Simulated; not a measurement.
# Vibrations at H_i in NbPO5 (P4/nmm)

Which modes are local to H_i in NbPO5 (P4/nmm), and how do they shift with mass?

Method: plane-wave PAW DFT, LDA; finite-displacement force constants among the atoms nearest to a defect, the others at rest.

**1. The structure**

The cell holds 57 atoms: 8 Nb, 8 P, 40 O and 1 H. Cell: a = 9.057 Å, b = 9.057 Å, c = 7.972 Å, α = 90.0°, β = 90.0°, γ = 90.0°. It derives from NbPO5 (space group P4/nmm). Nearest the centre at fractional (0.250, 0.250, 0.494): O41 at 0.98 Å, Nb3 at 1.01 Å, H57 at 1.73 Å, O11 at 2.24 Å, O19 at 2.25 Å, O17 at 2.25 Å, O9 at 2.25 Å, O13 at 3.02 Å. The cell carries charge +1.

The cell's shortest repeat is 8.0 Å. The defect is built on the structure that the defect-free cell relaxes to from random displacements, which lies below the symmetric one at these k-points.

**2. Vibrational modes, charge +1**

Displacing only the atoms next to the defect is far cheaper than the whole cell and serves for modes that stay there; each atom costs up to six self-consistent solves.

The 7 atoms nearest to the defect's light atom are displaced in turn, the others stay at rest.

Input file phon.qp1/input.yaml:

```yaml
crystal:
  lattice:
    - [6.40424964, 6.40424964, 0.0]
    - [-6.40424964, 6.40424964, 0.0]
    - [0.0, 0.0, 7.97152775]
  atoms:
    - { symbol: Nb, position: [0.24900056474, 0.74986063313, 0.10696993612] }
    - { symbol: Nb, position: [0.74714310724, 0.25130148922, 0.10796915874] }
    - { symbol: Nb, position: [0.24352360876, 0.25205735147, 0.36761645128] }
    - { symbol: Nb, position: [0.74557490673, 0.75367615803, 0.38960161755] }
    - { symbol: P, position: [-0.00305402617, 0.00066348525, 0.24763989538] }
    - { symbol: P, position: [0.49783004394, 0.50356444935, 0.24536163504] }
    - { symbol: P, position: [-0.00549256983, 0.50241747555, 0.24795788526] }
    - { symbol: P, position: [0.49758656102, -0.00052969631, 0.24608657182] }
    - { symbol: O, position: [0.40730694332, 0.39613975302, 0.35177152836] }
    - { symbol: O, position: [0.90841817852, 0.89409020246, 0.35648567293] }
    - { symbol: O, position: [0.08195076373, 0.11274781126, 0.35878543993] }
    - { symbol: O, position: [0.58033634372, 0.61345128643, 0.35562617339] }
    - { symbol: O, position: [0.26246241374, 0.24966768674, 0.11495963755] }
    - { symbol: O, position: [0.75623667699, 0.73177971364, 0.10784512635] }
    - { symbol: O, position: [0.2288059554, 0.75774466122, 0.3874851654] }
    - { symbol: O, position: [0.72800068874, 0.2325881723, 0.39129802039] }
    - { symbol: O, position: [0.10332226811, 0.41062748494, 0.35782637886] }
    - { symbol: O, position: [0.60436700608, 0.91473936901, 0.3608109674] }
    - { symbol: O, position: [0.38439064184, 0.08469215595, 0.34986081326] }
    - { symbol: O, position: [0.88808360216, 0.58559973172, 0.35876428492] }
    - { symbol: O, position: [0.10813651324, 0.9187591027, 0.14066231886] }
    - { symbol: O, position: [0.60849521904, 0.41509056455, 0.14124088897] }
    - { symbol: O, position: [0.41449327567, 0.88607095768, 0.13881246497] }
    - { symbol: O, position: [0.91169375119, 0.38995208427, 0.13934033651] }
    - { symbol: O, position: [0.08675603361, 0.60498449433, 0.13992283569] }
    - { symbol: O, position: [0.58373566429, 0.10534554038, 0.13604730271] }
    - { symbol: O, position: [0.39027141415, 0.58755703329, 0.131690734] }
    - { symbol: O, position: [0.89071724753, 0.0900857049, 0.13903025639] }
    - { symbol: Nb, position: [0.2472326036, 0.75029839565, 0.60785739619] }
    - { symbol: Nb, position: [0.74784958002, 0.25380596571, 0.61047434788] }
    - { symbol: Nb, position: [0.24867686077, 0.25029853391, 0.88861847294] }
    - { symbol: Nb, position: [0.74997282081, 0.75288450736, 0.8880118269] }
    - { symbol: P, position: [-0.00304351409, 0.00056302643, 0.74582163861] }
    - { symbol: P, position: [0.49723915299, 0.50278467007, 0.75026038448] }
    - { symbol: P, position: [-0.00220220754, 0.50247929146, 0.74631075369] }
    - { symbol: P, position: [0.49499988138, 0.00062286319, 0.75383668601] }
    - { symbol: O, position: [0.41180019916, 0.39221567571, 0.85996446724] }
    - { symbol: O, position: [0.91369140998, 0.89356479352, 0.85995927231] }
    - { symbol: O, position: [0.08563568269, 0.11467404878, 0.84845306453] }
    - { symbol: O, position: [0.58309356795, 0.61290393874, 0.85682669692] }
    - { symbol: O, position: [0.29983946133, 0.24107228656, 0.60303893258] }
    - { symbol: O, position: [0.75792994043, 0.72954165354, 0.60905291925] }
    - { symbol: O, position: [0.22126052637, 0.75878114594, 0.88784620716] }
    - { symbol: O, position: [0.72927187351, 0.23411245806, 0.88761789262] }
    - { symbol: O, position: [0.11062397819, 0.41003335279, 0.84688676475] }
    - { symbol: O, position: [0.61307873162, 0.91898895735, 0.85361401524] }
    - { symbol: O, position: [0.38448754812, 0.08070467056, 0.86825411838] }
    - { symbol: O, position: [0.89344156042, 0.5845769248, 0.86155699207] }
    - { symbol: O, position: [0.10367864337, 0.91749010948, 0.63384148581] }
    - { symbol: O, position: [0.60462975182, 0.41539675153, 0.64040175654] }
    - { symbol: O, position: [0.41030061977, 0.88812973493, 0.64765633586] }
    - { symbol: O, position: [0.91004068594, 0.39163231206, 0.63882367387] }
    - { symbol: O, position: [0.08348910255, 0.60754569955, 0.63428291037] }
    - { symbol: O, position: [0.56267406326, 0.11856661095, 0.63954318649] }
    - { symbol: O, position: [0.38603016383, 0.58643208337, 0.64146280636] }
    - { symbol: O, position: [0.88264247663, 0.086121984, 0.64215458501] }
    - { symbol: H, position: [0.4074426605, 0.20847848831, 0.60749975732] }
  host:
    repeats: [1, 1, 1]
    atoms:
      - { symbol: Nb, position: [0.24808764, 0.74931989, 0.11013073] }
      - { symbol: Nb, position: [0.75117785, 0.24944301, 0.10972152] }
      # ... 54 more atoms of the perfect host
total_charge: 1
basis:
  ecutwfc: 420
  xc_grid: 2
hamiltonian:
  xc: lda
kpoints:
  mp_grid: { grid: [1, 1, 1] }
scf:
  occupations: { method: fermi_dirac, width: 0.01 }
  max_iter: 100
output: {}
checkpoint:
  read: "../qp1.relax_smeared.run"
  write: "../phon.qp1.run"
  compress: false
  write_wavefunctions: false
  write_every: 100000
phonons:
  supercell: [1, 1, 1]
  displaced_sites: [2, 18, 35, 40, 46, 53, 56]
```

Run with:

```console
$ dft run input.yaml --threads 4 --pin off --max-ram 7536MiB --backend cpu --events-out ev --progress --plain --runs-dir out
```

Numbers of over 12 decimals in the logs are rounded to 6 here.

Log:

```text
[... repeated set-up lines and file paths are left out, and long positions are rounded to six places ...]
Engine: dft, x86_64-unknown-linux-gnu
Pseudopotentials: kind: paw
Pseudopotential: Nb, paw, valence charge 13, recommended cutoff 420 eV (normal), Nb.paw
Pseudopotential: P, paw, valence charge 5, recommended cutoff 420 eV (normal), P.paw
Pseudopotential: O, paw, valence charge 6, recommended cutoff 420 eV (normal), O.paw
Pseudopotential: H, paw, valence charge 1, recommended cutoff 420 eV (normal), H.paw
Functional definition: SPW92
  exchange = slater_x
  correlation = pw_c
Crystal: 57 atoms, lattice volume = 653.895 Å³
Basis set: ecut = 420 eV, 12751 PW (Γ), exchange–correlation on 128×128×108 points (8 copies of the dense FFT grid, shifted against one another)
Bands: 249, of which v1, the nominal top of the filled ones, is band 192 counted from 1 (191 counted from 0)
Symmetry: 1 space group operations
k-points: 1
Non-local potential: Nb, projectors of the file, l = 0: 3, l = 1: 2, l = 2: 2, l = 3: 1
Non-local potential: P, projectors of the file, l = 0: 2, l = 1: 2, l = 2: 2
Non-local potential: O, projectors of the file, l = 0: 2, l = 1: 2, l = 2: 1
Non-local potential: H, projectors of the file, l = 0: 2, l = 1: 1
PAW form: soft (Blöchl's): semilocal exchange-correlation on the pseudo side does not see the compensation charge
PAW frozen core: Nb, regenerated for the run's functional, and the local potential with it (the file was generated under x = pbe(κ = 0.804, μ = 0.219515), c = pbe(β = 0.066725))
PAW frozen core: P, regenerated for the run's functional, and the local potential with it (the file was generated under x = pbe(κ = 0.804, μ = 0.219515), c = pbe(β = 0.066725))
PAW frozen core: O, regenerated for the run's functional, and the local potential with it (the file was generated under x = pbe(κ = 0.804, μ = 0.219515), c = pbe(β = 0.066725))
PAW one-centre angular grid: Nb, 590 points (default); XC on 64 Gauss nodes
PAW one-centre angular grid: P, 110 points (default); XC on 64 Gauss nodes
PAW one-centre angular grid: O, 110 points (default); XC on 64 Gauss nodes
PAW one-centre angular grid: H, 110 points (default); XC on 64 Gauss nodes
Initial density: read from a saved state, or passed on in memory by an earlier SCF of this step, an earlier step, the calling program or the single point that the run made first
Stability of the state it starts from, as read at its close in the unpolarized treatment: not read negative (Ritz values of 1 − χ₀K, real part plus size of imaginary part, from 1.2 to 2.3, by its mixing steps under no symmetry)
Initial wavefunctions: those read from a saved state, or passed on in memory by an earlier step or the calling program
Functional: x = slater, c = lda
iter 1 solved again at ethr=5.90e-12 eV; its pass at ethr=3.10e-3 eV (dr2=2.27e-8 eV) is discarded
SCF iter   1: F=—  HF=-63622.001267 eV  |F-HF|=—  |Δ(HF+E_count)|=         —  Δρ=1.82e-6  dr2=2.27e-8  ethr=5.90e-12  ⟨swp⟩=3.0  Hψ=701  notcnv=0
preconditioner: auto → Resta (q_TF=auto, 2.497 Å⁻¹)  ε∞=4.6  [insulator: Δε(μ)=3.029 eV  Ē_g=13.620 eV  σ=0.010 eV  W_gap=1.00  n_scr=162 (ndim 8)  ℏωp=26.0 eV  f_vac=0.051  D(μ)=0.00/eV (n_scr^D=0)  ε∞_Penn≈4.6]
SCF iter   2: F=—  HF=-63622.001267 eV  |F-HF|=—  |Δ(HF+E_count)|=   1.59e-9  Δρ=1.04e-6  dr2=8.63e-9  ethr=5.90e-12  ⟨swp⟩=2.0  Hψ=373  notcnv=0
SCF iter   3: F=—  HF=-63622.001267 eV  |F-HF|=—  |Δ(HF+E_count)|=  3.71e-10  Δρ=6.26e-7  dr2=3.65e-9  ethr=2.25e-12  ⟨swp⟩=2.0  Hψ=368  notcnv=0
SCF iter   4: F=—  HF=-63622.001267 eV  |F-HF|=—  |Δ(HF+E_count)|=  1.89e-10  Δρ=1.50e-7  dr2=1.16e-10  ethr=1.00e-12  ⟨swp⟩=2.0  Hψ=368  notcnv=0
SCF iter   5: F=—  HF=-63622.001267 eV  |F-HF|=—  |Δ(HF+E_count)|=    0.00e0  Δρ=1.27e-7  dr2=1.15e-10  ethr=1.00e-12  ⟨swp⟩=6.0  Hψ=988  notcnv=0
[...]
SCF 9 converged in 4 iterations: F = -63622.001171 eV  dr2 = 4.18e-12
[...]
SCF 10 converged in 10 iterations: F = -63622.001214 eV  dr2 = 2.11e-12
[...]
SCF 11 converged in 4 iterations: F = -63622.001242 eV  dr2 = 3.12e-12
[...]
SCF 12 converged in 11 iterations: F = -63622.001205 eV  dr2 = 1.37e-12
[...]
SCF 13 converged in 5 iterations: F = -63622.001214 eV  dr2 = 3.37e-12
[...]
SCF 14 converged in 11 iterations: F = -63622.001129 eV  dr2 = 1.95e-12
[...]
SCF 39 converged in 5 iterations: F = -63622.001236 eV  dr2 = 7.69e-13
[...]
SCF 40 converged in 11 iterations: F = -63622.001161 eV  dr2 = 1.95e-12
[...]
SCF 41 converged in 5 iterations: F = -63622.001150 eV  dr2 = 3.04e-12
[...]
SCF 42 converged in 10 iterations: F = -63622.001211 eV  dr2 = 3.26e-12
[...]
SCF 43 converged in 5 iterations: F = -63622.001200 eV  dr2 = 1.46e-12
SCF converged after 6 iterations
Free energy (F): -63622.001267 eV
Harris-Foulkes:  -63622.001267 eV  (|F-HF|=1.46e-11)
Internal energy: -63622.001267 eV  (E = F + TS)
E sigma→0 (E₀):  -63622.001267 eV
Fermi energy:    7.360630 eV
--- Per-component energies (eV) ---
  E_band       = -2336.530262
  E_kinetic    = 10812.469625
  E_local      = -25199.300236  (includes V_loc(G=0)·N_el)
  E_nonlocal   = 3206.951749
  E_hartree    = 8599.362311
  E_xc         = -4788.285403
  E_vxc        = -5921.928260  (∫ρ·V_xc dr)
  E_paw        = -33933.760227  (= ΣΔE_a)
  E_vpaw       = -2433.548460  (= ΣTr[D̂ρ^β])
  E_aug_tail   = 0.100744  (compensation charges beyond the density's cutoff)
  E_ewald      = -22327.761056
  E_core_change = 8.221226  (= ΣΔE_core)
  E_smearing   = -0.000000  (= −TS)
  E_closure    = -0.000000  (closes the sum)
  E_deformation_potential = 14.833900  (in the stress; not in F)
  Σ components = -63622.001267   (vs F -63622.001267, Δ=0.00e0)
--- Forces (eV/Å), atoms counted from 1 ---
  atom   1  Nb     0.00189516     0.00489424     0.00272887
  atom   2  Nb    -0.00171745    -0.00080588    -0.00432564
  atom   3  Nb     0.00291946    -0.00188231    -0.00339544
  [... 5 atoms left out ...]
  atom   9  O      0.00072411    -0.00098897    -0.00037686
  [... 1 atom left out ...]
  atom  11  O      0.00007656     0.00112769     0.00125385
  [... 1 atom left out ...]
  atom  13  O     -0.00104858     0.00414831     0.00050779
  [... 3 atoms left out ...]
  atom  17  O      0.00098961    -0.00057028     0.00031540
  [... 1 atom left out ...]
  atom  19  O     -0.00381004    -0.00045569     0.00446102
  [... 11 atoms left out ...]
  atom  31  Nb     0.00000663     0.00195877     0.00010241
  [... 9 atoms left out ...]
  atom  41  O     -0.00022776    -0.00571594    -0.00200522
  [... 12 atoms left out ...]
  atom  54  O      0.00162084     0.00209521     0.00219356
  [... 2 atoms left out ...]
  atom  57  H     -0.00034219     0.00068373    -0.00057495
  max |Σ_I F_I| component: 3.25e-7 eV/Å
--- Band table (eV) ---
  k-point 0: bands = ["-49.1691", "-49.0289", "-48.5842", "-48.5555", [... 241 left out ...] "15.9785", "16.0387", "16.0721", "16.1228"]
--- Phonons: 42 displaced members + reference (amplitude 0.0025 Å, Σ member SCF iterations 320) ---
  symmetry images taken by strict's conditions (phonons.symmetry_images: auto; settled by no image being taken that strict refuses)
  force constants formed among 7 of 57 sites (Nb 2, O 18, P 35, O 40, O 46, O 53, H 56); the other 50 at rest. The modes move the named sites alone.
  the frequencies, the zero-point energy and the sums are of the block with the acoustic sum rule laid on its rows. Row sums over every site: 3.8e-4 eV/Å² at the most
  transpose residual: 4.0e-4 eV/Å²
  largest component of a force at the reference: 5.7e-3 eV/Å on a named site, 8.6e-3 eV/Å on a site at rest
  frequencies among the named sites at Γ of the cell (cm⁻¹): 198.58 228.07 245.88 287.47 296.45 318.20 331.71 348.37 374.09 394.06 413.30 512.86 599.10 618.48 716.39 840.00 932.92 1007.24 1036.55 1152.52 2870.70
  unstable modes among the named sites: 0
  frequencies as built, with no sum rule (cm⁻¹): 198.58 228.07 245.88 287.47 296.45 318.20 331.71 348.37 374.09 394.06 413.30 512.86 599.10 618.48 716.39 839.99 932.92 1007.24 1036.55 1152.51 2870.70
  zero-point energy: 0.850713 eV/cell   skipped modes (ω ≤ 0): 0
  not written: the harmonic force-constant file, the file of eigenvectors (these modes' are written with the force constants), the density of states and the dispersion, which are of every site
```

Run time: 2.2 min. Hardware: 4 threads of Intel Xeon Platinum 8259CL at 2.50GHz (Skylake/Cascade Lake), shared host; peak memory 0.89 GiB.

Frequencies (cm⁻¹): 199, 228, 246, 287, 296, 318, 332, 348, 374, 394, 413, 513, 599, 618, 716, 840, 933, 1007, 1037, 1153, 2871.

The highest modes, neighbours within 0.3 cm⁻¹ together, with the atoms that hold the largest share of the mass-weighted motion:

```csv
mode (cm⁻¹),modes,mostly on,share
2871,1,H57,0.94
1153,1,H57,0.96
1037,1,2 O atoms,0.72
1007,1,O47,0.54
933,1,O19,0.97
840,1,H57,0.81
716,1,P36,0.88
618,1,P36,0.49
599,1,O41,0.57
513,1,3 O atoms,0.65
413,1,3 O atoms,0.89
394,1,4 O atoms,0.91
```

Displacements in the mode at 2871 cm⁻¹, the longest set to 1:

```
atom      x      y     z
 H57   0.87   0.49  0.05
 O41  -0.06  -0.03  0.00
```

The same force constants with one atom's mass changed (harmonic; one of equivalent atoms and modes; a selection: the three modes with most weight on each atom were tried, and rows pass where the shift fits the atom's share). 0.113 u is the muon, whose zero-point motion makes the harmonic value poor.

| atom | mass (u) | new mass (u) | mode (cm⁻¹) | with the new mass (cm⁻¹) | old over new |
| --- | --- | --- | --- | --- | --- |
| H57 | 1.008 | 0.113 | 2871 | 8314 | 0.345 |
| H57 | 1.008 | 0.113 | 1152 | 3390 | 0.340 |
| H57 | 1.008 | 2.014 | 2871 | 2096 | 1.369 |
| H57 | 1.008 | 2.014 | 1152 | 832 | 1.386 |
| H57 | 1.008 | 2.014 | 840 | 639 | 1.315 |
| H57 | 1.008 | 3.016 | 2871 | 1766 | 1.625 |
| H57 | 1.008 | 3.016 | 1152 | 699 | 1.649 |
| O54 | 15.999 | 17.999 | 1036 | 1017 | 1.019 |
| O41 | 15.999 | 17.999 | 599 | 576 | 1.040 |
| O54 | 15.999 | 17.999 | 394 | 384 | 1.027 |
| O54 | 15.999 | 17.999 | 374 | 364 | 1.029 |
| O41 | 15.999 | 17.999 | 318 | 313 | 1.016 |
| O41 | 15.999 | 17.999 | 246 | 236 | 1.041 |

**3. Summary of results**

| Item | Value |
| --- | --- |
| atoms displaced | 7 |
| highest modes | 2871, 1153, 1037, 1007 cm⁻¹ |
| highest mode lies on | H57, share 0.94 |

**Reading.** The highest mode among the displaced atoms lies at 2871 cm⁻¹, with a share of 0.94 on H57. More than 3 % above the host's highest zone-centre mode (1228 cm⁻¹, from a linear-response run of the host's unit cell, which may be at another functional or a lower cutoff, so it is good to some per cent) lie 2871 cm⁻¹ (H57). A mode above the host's spectrum can't spread into the crystal, and holding atoms can only lower the highest mode, so that one is local unless the host has higher modes off the zone centre. In the relaxed cell the nearest neighbours of H57 are O41 at 1.02 Å, O54 at 1.64 Å and O19 at 2.35 Å. Deuterium moves the 2871 cm⁻¹ mode to 2096 cm⁻¹, a ratio of 1.369 against √2 = 1.414 for a hydrogen on a fixed wall. These values are harmonic: anharmonicity lowers a free stretch of hydrogen by some per cent, and for hydrogen in a short hydrogen bond or a bridge it is much larger. Limits: harmonic modes at zero temperature, the far atoms held, one cell of 57 atoms sampled at the zone centre, and LDA's own bond lengths, which move frequencies by a few per cent.

[Logs are printed without paths, hosts, clocks, repeated set-up lines and the standing remarks that a program may print on its own settings, such as how far it seeks lower states.]

[Hosts, paths, dates, database ids (printed as entryN), source tags and the programs' standing remarks are cut or masked in the printed files.]

[For some hosts the program warned that the k-mesh of the response run may be too coarse for force constants and the static dielectric constant; such warnings are not shown here.]
